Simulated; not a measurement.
# Self-trapping of an added electron in TiO2 (I4_1/amd), part 2 of 2

Question: is an added electron in TiO2 (I4_1/amd) a free carrier or a small polaron? The trial puts it on one Ti atom. The model is a cell of 108 host atoms; several levels of theory are compared, with their cost.

Plane-wave PAW DFT, PBE0 form with 0.15 exact exchange; relaxation of all atoms of a supercell at fixed charge in a uniform background; PAW set soft_1.

So far: The structure; Relaxation with the electron, PBE0 (α = 0.15).

## Step 2: Relaxation with the electron, PBE0 (α = 0.15) (continued)

Relaxation path:

```tsv
step	energy less that of the first step (eV)	largest force component (eV/Å)
1	0.0000	5.2559
2	-2.2188	2.3373
3	-2.9564	0.3847
4	-3.0102	0.1747
5	-3.0088	0.1791
6	-3.0208	0.0923
7	-3.0022	0.0772
8	-3.0256	0.0251
```

Relaxation steps 5, 7 were tried and not accepted.

The atoms that moved most (Å, from the sites as typed, ahead of the random displacement, the mean shift of all atoms taken out):

```tsv
atom	dx	dy	dz	length
O107	0.002	0.196	-0.045	0.201
O51	0.196	0.001	0.045	0.201
O63	-0.195	0.003	0.046	0.200
O71	0.002	-0.194	-0.045	0.199
O54	0.000	-0.002	0.195	0.195
O106	-0.002	0.000	-0.195	0.195
O48	0.000	-0.006	-0.004	0.008
O28	-0.006	0.001	0.003	0.007
```

The moves above count from the input, in which the atoms at the trial site were already displaced.

Neighbours of the ideal centre at the end:

```tsv
atom	distance (Å)
Ti103	0.004
O107	1.925
O51	1.928
O63	1.928
O71	1.929
O106	1.986
O54	1.989
Ti104	3.042
Ti50	3.045
Ti68	3.046
Ti62	3.048
```

The sizes of the moments in the atoms' spheres add to about 1.0 μB, shared by more than 30 atoms in effect: the carrier has spread out.

## Step 3: The states that it is compared with

Its energy has a meaning only beside the cell without the carrier and the carrier left in the undistorted cell, under the same functional.

Times on 1 × NVIDIA H100 80GB HBM3 with 10 threads of AMD EPYC 7R13 (Zen 3), shared host:

```tsv
charge	start	kind	largest moment on one atom (μB)	time
0	ideal sites	relaxation	-	13 s
−1	ideal sites	single point	0.02	19 s
```

## Step 4: States in the gap, PBE0 (α = 0.15)

A single point on the relaxed atoms asks for the levels and how far each is spread.

File qm1_M1_trap.hyb/input.yaml:

```yaml
crystal:
  checkpoint: "../qm1_M1_trap.hrelax.run"
  host: checkpoint
total_charge: -1
basis:
  ecutwfc: 420
  xc_grid: 2
hamiltonian:
  xc: { preset: pbe0, exx: 0.15 }
  pseudopotentials: { kind: paw, paw: { folder: soft_1 } }
kpoints:
  mp_grid: { grid: [1, 1, 1] }
magnetization:
  spin_polarized: true
  initial_magnetization: 1
  spin_locking: { lock_magnetization: hard }
scf:
  occupations: { method: fixed }
  max_iter: 100
output:
  forces: true
  charged_corrections:
    epsilon: [6.85, 6.85, 6.28]
    static_epsilon: [61.01, 61.01, 29.18]
    defect_position: [0.666667, 0.666667, 0.5]
  eigenvalues: true
  eigenstates: { localisation: true }
  populations: true
  efg: {}
  write_density: true
  write_potential: true
  volumetric_format: npy
checkpoint:
  read: "../qm1_M1_trap.hrelax.run"
  write: "../qm1_M1_trap.hyb.run"
  compress: false
  write_wavefunctions: true
  write_every: 100000
```

Launch:

```sh
> dft run input.yaml --threads 10 --pin off --max-ram 65945MiB --backend cuda --events-out ev --progress --plain --runs-dir out
```

Numbers of over 12 decimals in the logs are rounded to 6 here.

The program printed:

```text
[...]
crystal.checkpoint: the structure is that of <dir>, a `relax` run, at its step 8: its result, under {"exchange":"pbe","correlation":"pbe","exx":{"coeff":0.15,"omega":null}} at a charge of -1 e; 108 atoms read, 1 with a starting moment; [...]
[...]
GPU FFT provider: cuFFT
GPU libraries: cuBLAS 13.8.2, cuFFT 12.4.0, cuSOLVER 12.3.4
Crystal: 108 atoms, lattice volume = 1222.274 Å³
Basis set: ecut = 420 eV, 23913 PW (Γ), exchange–correlation on 160×160×150 points (8 copies of the dense FFT grid, shifted against one another)
Bands: 541, of which v1, the nominal top of the filled ones, is band 433 counted from 1 (432 counted from 0)
Symmetry: 1 space group operations
[...]
k-points: 1
[...]
Stability of the state it starts from, as read at its close in the collinear treatment: not read, because the functional holds exact exchange (a hybrid, or Hartree-Fock), whose exchange loop this test does not read (fock_operator); its run was given moments
[...]
GPU buffer pool allocated for 480000 grid points (all kernels)
[...]
Frozen-core exchange: fock
[...]
SCF iter   2: F=-130976.380009 eV  HF=-130976.380009 eV  |F-HF|=1.40e-9  |Δ(HF+E_count)|=  5.82e-10  Δρ=7.34e-7 (↑7.34e-7 ↓6.33e-7)  dr2=1.61e-9  dr2_m=4.62e-9  M=1.000 μB ∫|m|=1.540 μB  ethr=1.45e-11 (applied; sched 1.00e-12)  ⟨swp⟩=7.5  Hψ=2476  notcnv=0
SCF 1 converged in 2 iterations: F = -130976.380009 eV  dr2 = 1.61e-9
[...]
hybrid outer 1: dexx = +1.265e-9 eV, tail = 1.65e-8 eV
[...]
atom  63  O  V_zz =    +2.006627   η = 0.8684   by run symmetry: allowed
[...]
atom  68  Ti V_zz =    +1.609772   η = 0.0289   by run symmetry: allowed
[...]
atom  71  O  V_zz =    +2.006268   η = 0.8673   by run symmetry: allowed
[...]
atom 103  Ti V_zz =    +1.685043   η = 0.0054   by run symmetry: allowed
[...]
atom 104  Ti V_zz =    +1.633343   η = 0.0145   by run symmetry: allowed
[...]
atom 106  O  V_zz =    +2.004640   η = 0.8800   by run symmetry: allowed
[...]
atom 107  O  V_zz =    +2.006916   η = 0.8666   by run symmetry: allowed
[...]
F Makov-Payne    = n/a  (the rows are of the electrons' constant alone; dft place-levels tells what screens the charge)
[...]
--- Band table (eV) ---
[...]
--- Löwdin populations: 108 sites ---
  site symbol       q [e]    m [muB]
     0     Ti     10.5038     0.0364
     1     Ti     10.5039     0.0362
  [... 47 atoms left out ...]
    49     Ti     10.5038     0.0363
    50      O      6.7190    -0.0044
  [... 2 atoms left out ...]
    53      O      6.7192    -0.0044
  [... 8 atoms left out ...]
    62      O      6.7189    -0.0044
  [... 4 atoms left out ...]
    67     Ti     10.5038     0.0362
  [... 2 atoms left out ...]
    70      O      6.7190    -0.0043
  [... 31 atoms left out ...]
   102     Ti     10.5032     0.0362
   103     Ti     10.5038     0.0361
  [... 1 atom left out ...]
   105      O      6.7192    -0.0044
   106      O      6.7189    -0.0044
  [... 1 atom left out ...]
  spilling = 0.003577 (of n_electrons = 865.000000)
[key lines of the parts left out:]
Magnetization: 1.0000 μB (433.0000 up, 432.0000 down)
Free energy (F): -130976.380009 eV
Fermi energy:    9.468456 (↑ 9.468456, ↓ 6.370881) eV
```

Wall time 25 s (1 × NVIDIA H100 80GB HBM3 with 10 threads of AMD EPYC 7R13 (Zen 3), shared host); peak memory 2.6 GiB; 2.3 min of CPU time.

Reading the cycles: dr2 is the Hartree energy of the density residual (eV), the measure of convergence; HF is the Harris–Foulkes estimate of the energy, which meets the free energy F at convergence.

From eigenstates.tsv, first k-point; energies on the run's zero. The participation number counts the atoms that a state is spread over, of 108; bands count from 0.

```tsv
spin	band	energy (eV)	occupation	participation	largest share on	share
down	426	6.293	1.00	56.3	O11	0.03
down	427	6.293	1.00	56.2	O15	0.02
down	428	6.365	1.00	70.9	O106	0.02
down	429	6.366	1.00	77.3	O15	0.01
down	430	6.370	1.00	55.5	O23	0.02
down	431	6.371	1.00	53.4	O27	0.03
down	432	10.056	0.00	52.0	Ti103	0.02
down	433	10.448	0.00	24.9	Ti103	0.05
down	434	10.448	0.00	24.9	Ti62	0.05
down	435	10.869	0.00	46.3	Ti103	0.03
down	436	11.020	0.00	40.4	Ti103	0.05
up	427	6.306	1.00	56.2	O15	0.02
up	428	6.377	1.00	74.3	O106	0.02
up	429	6.378	1.00	77.3	O15	0.01
up	430	6.385	1.00	55.7	O82	0.02
up	431	6.385	1.00	54.7	O27	0.03
up	432	9.469	1.00	51.9	Ti61	0.02
up	433	10.280	0.00	24.7	Ti103	0.05
up	434	10.280	0.00	24.7	Ti56	0.05
up	435	10.744	0.00	46.2	Ti103	0.03
up	436	10.925	0.00	36.7	Ti97	0.06
up	437	10.925	0.00	36.9	Ti62	0.05
```

Under PBE0 form with 0.15 exact exchange at the zone centre alone, the highest filled state is spin up, spread over 52 of 108 atoms, and the lowest empty one, 0.59 eV above it, is spin down, spread over 52 of 108 atoms.

Löwdin populations of the atoms near the centre, and their excess over far atoms of the same element, which can also hold differences between inequivalent host sites (the log counts sites from 0):

```tsv
atom	distance from the centre (Å)	electrons	excess
Ti103	0.00	10.503	-0.001
O107	1.93	6.719	0.000
O51	1.93	6.719	0.000
O63	1.93	6.719	0.000
O71	1.93	6.719	0.000
O106	1.99	6.719	0.000
O54	1.99	6.719	0.000
Ti104	3.04	10.504	0.000
```

Spin density in the ab plane at fractional z = 0.500, through the centre, with atoms of O and Ti within 0.45 Å of it.

Values in units of 1e-2 e/Å³, 13 rows by 16 columns, each cell a mean:
```
 1.3  0.4 -0.1  0.0  0.9  1.3  0.8  0.0 -0.1  0.4  1.3  1.2  0.1 -0.1  0.1  1.2
 0.0  0.0  0.0  0.0  0.0  0.0  0.0  0.0  0.0  0.0  0.0  0.0  0.0  0.0  0.0  0.0
-0.1  0.0  0.0  0.0  0.0 -0.1  0.0  0.0  0.0  0.0 -0.1  0.0  0.0  0.0  0.0  0.0
 1.1  0.3 -0.1  0.0  0.8  1.1  0.7  0.0 -0.1  0.4  1.1  1.1  0.1 -0.1  0.1  1.1
 1.9  0.3 -0.1  0.0  0.9  2.0  0.8  0.0 -0.1  0.4  1.9  1.5  0.1 -0.1  0.1  1.5
 0.1  0.1  0.0  0.0  0.2  0.1  0.2  0.0  0.0  0.2  0.1  0.2  0.1  0.0  0.1  0.2
-0.1  0.0  0.0  0.0 -0.1 -0.1  0.0  0.0  0.0  0.0 -0.1 -0.1  0.0  0.0  0.0 -0.1
 0.4  0.2  0.0  0.0  0.4  0.3  0.4  0.0  0.0  0.3  0.4  0.5  0.1  0.0  0.1  0.5
 2.1  0.3 -0.1  0.0  0.9  2.3  0.8  0.0 -0.1  0.3  2.2  1.6  0.1 -0.2  0.1  1.7
 0.6  0.3  0.0  0.0  0.6  0.6  0.5  0.0  0.0  0.3  0.6  0.7  0.1  0.0  0.1  0.7
-0.1  0.0  0.0  0.0  0.0 -0.1  0.0  0.0  0.0  0.0 -0.1 -0.1  0.0  0.0  0.0 -0.1
 0.1  0.1  0.0  0.0  0.1  0.0  0.1  0.0  0.0  0.1  0.1  0.1  0.1  0.0  0.1  0.1
 1.7  0.3 -0.1  0.0  0.9  1.8  0.8  0.0 -0.1  0.4  1.7  1.3  0.1 -0.1  0.1  1.4
```
Columns run along a (11.3 Å), rows up along b (11.3 Å). Atoms in or near the plane, at fractional coordinates: O at (0.32, 0.15), Ti at (0.00, 0.00), O at (0.18, 0.01), O at (0.32, 0.49), Ti at (0.00, 0.33), O at (0.18, 0.35), O at (0.32, 0.82), Ti at (0.00, 0.67), O at (0.18, 0.68), O at (0.65, 0.15), Ti at (0.33, 0.00), O at (0.51, 0.01), O at (0.65, 0.49), Ti at (0.33, 0.33) and more.

Valence density in the ab plane at fractional z = 0.500, through the centre, with atoms of O and Ti within 0.45 Å of it. It is the smooth field of the valence electrons, not physical close to the nuclei.

Ten even steps from '_' (0.02 × 1e0 e/Å³) to '@' (9.97 × 1e0 e/Å³), each cell a mean:
```
##==____..::..____--##**::____..::..__..==##++..__..::::____..++
..__________________....__________________....________________..
..__________________....__________________..____________________
--..______________..--::..______________::--::________________::
::..______________..::::________________..::..________________::
________________________________________________________________
--..______..______..--::..______..______..--::______....______::
@@++..__::--::..__==@@%%--__..::--::__..**@@##::__..----..__::##
##==____..::..____--##**::____..::..__..==##++..__..::::____..**
..__________________....__________________....________________..
..__________________....__________________..____________________
--..______________..--::..______________::--::________________::
::..______________..::::________________..::..________________::
________________________________________________________________
--..______..______..--::..______..______..--::______....______::
@@++..__::--::..__==@@%%--__..::--::__..**@@##::__..----..__::##
##==____..::..____--##**::____..::..__..==##++..__..::::..__..++
..__________________....__________________....________________..
..__________________....__________________..____________________
--..______________..--::..______________::--::________________::
::..______________..::::________________..::..________________::
________________________________________________________________
--..______..______..--::..______..______..--::______....______::
@@++..__::--::..__==@@%%--__..::--::__..**@@##::__..----..__::##
```
Columns run along a (11.3 Å), rows up along b (11.3 Å). Atoms in or near the plane, at fractional coordinates: O at (0.32, 0.15), Ti at (0.00, 0.00), O at (0.18, 0.01), O at (0.32, 0.49), Ti at (0.00, 0.33), O at (0.18, 0.35), O at (0.32, 0.82), Ti at (0.00, 0.67), O at (0.18, 0.68), O at (0.65, 0.15), Ti at (0.33, 0.00), O at (0.51, 0.01), O at (0.65, 0.49), Ti at (0.33, 0.33) and more.

Electrostatic potential energy in the ab plane at fractional z = 0.500, through the centre, with atoms of O and Ti within 0.45 Å of it. With pseudopotentials it is smooth inside the atoms' cores, unlike the true potential.

Values in eV, 13 rows by 16 columns, each cell a mean:
```
-24   0  -1   3 -10 -26  -8   3   0  -1 -24 -18   5  -3   4 -19
 -5  12  14  14   7  -9   8  14  14  11  -6   2  13  14  13   1
 -7  12  14  14   7 -11   8  14  14  11  -8   1  14  14  13  -1
-20   2   2   5  -7 -22  -6   5   2   1 -20 -14   6   1   6 -15
-32  -4 -12  -4 -17 -34 -16  -4 -11  -6 -32 -26   0 -14  -1 -27
 -3  10  13  13   6  -6   7  13  13  10  -4   2  12  14  12   1
-13  12  15  14   5 -18   7  14  14  12 -15  -3  14  15  14  -5
 -8   8  11  11   2 -10   3  11  11   7  -9  -3  10  11  10  -4
-34  -6 -16  -7 -19 -35 -18  -7 -15  -8 -34 -28  -2 -19  -3 -29
-12   6   9  10  -1 -14   0  10   9   5 -12  -6   9   8   9  -7
-12  12  14  14   6 -17   7  14  14  12 -13  -2  14  15  14  -4
 -3  11  14  13   7  -6   8  13  14  10  -4   3  13  14  12   1
-30  -3  -9  -2 -15 -32 -14  -3  -8  -4 -30 -24   1 -11   0 -25
```
Columns run along a (11.3 Å; values clipped at the 3rd and 97th percentile), rows up along b (11.3 Å). Atoms in or near the plane, at fractional coordinates: O at (0.32, 0.15), Ti at (0.00, 0.00), O at (0.18, 0.01), O at (0.32, 0.49), Ti at (0.00, 0.33), O at (0.18, 0.35), O at (0.32, 0.82), Ti at (0.00, 0.67), O at (0.18, 0.68), O at (0.65, 0.15), Ti at (0.33, 0.00), O at (0.51, 0.01), O at (0.65, 0.49), Ti at (0.33, 0.33) and more.

Uncorrected and at zero smearing, the relaxed cell and the carrier in the undistorted cell agree within 0.02 eV.

No level is given here: the program refused to align this charged cell with the host.

## Step 5: Relaxing again with PBEsol

As a control, the same structure relaxes without exact exchange or U. The start is the structure of PBE0 (α = 0.15), where the carrier had already spread, so this step is a weak test of trapping.

File qm1_M1_trap.semirelax/input.yaml:

```yaml
crystal:
  checkpoint: "../qm1_M1_trap.hrelax.run"
  host: checkpoint
total_charge: -1
basis:
  ecutwfc: 420
  xc_grid: 2
hamiltonian:
  xc: pbesol
  pseudopotentials: { kind: paw, paw: { folder: soft_1 }, xc_functional: pbe }
kpoints:
  mp_grid: { grid: [1, 1, 1] }
magnetization:
  spin_polarized: true
  initial_magnetization: 1
  spin_locking: { lock_magnetization: hard }
scf:
  occupations: { method: fermi_dirac, width: 0.01 }
  max_iter: 100
output:
  forces: true
  charged_corrections:
    epsilon: [6.85, 6.85, 6.28]
    static_epsilon: [61.01, 61.01, 29.18]
    defect_position: [0.666667, 0.666667, 0.5]
relax:
  f_tol: 0.02
  max_steps: 60
  escape_saddle: false
checkpoint:
  read: "../qm1_M1_trap.hrelax.run"
  write: "../qm1_M1_trap.semirelax.run"
  compress: false
  write_wavefunctions: true
  write_every: 100000
```

Elapsed: 5.3 s, on 1 × NVIDIA H100 80GB HBM3 with 10 threads; peak memory 2.1 GiB; 14 s of CPU time.

The relaxation took 3 steps and gained 0.01 eV.

From the single point at the end of this step. The sizes of the moments in the atoms' spheres add to about 0.9 μB, shared by more than 30 atoms in effect: the carrier has spread out.

No level is given here: the program refused to align this charged cell with the host.

## Step 6: All levels of theory side by side

```tsv
level of theory	atoms	atoms that share the moment	localised	time for the trial state
PBE0 (α = 0.15)	relaxed	more than 30	no	1.8 min
PBEsol	relaxed	more than 30	no	13 s
```

## Step 7: Results

| Quantity | Value |
| --- | --- |
| carrier localised (PBE0 (α = 0.15)) | no |
| carrier localised (PBEsol) | no |

What this shows: With PBE0 (α = 0.15) the electron did not stay localised from this start: it is shared by more than 30 of the 108 atoms in effect. It spreads at every relaxed level of theory in the table. Semilocal functionals favour spread carriers, so their answer alone decides nothing. A relaxation step took 10 s with PBE0 (α = 0.15) and 1.8 s with PBEsol. The point with the carrier in the undistorted cell ran without the search for lower states. One trial site was relaxed, so another site or form can lie lower. Limits: sampling at the zone centre alone can move energies of charged and open-shell states by tenths of an eV or more in cells of this size.

[Logs are printed without paths, hosts, clocks, repeated set-up lines and the standing remarks that a program may print on its own settings, such as how far it seeks lower states.]

[Hosts, paths, dates, database ids (printed as entryN), source tags and the programs' standing remarks are cut or masked in the printed files.]

[For some hosts the program warned that the k-mesh of the response run may be too coarse for force constants and the static dielectric constant; such warnings are not shown here.]
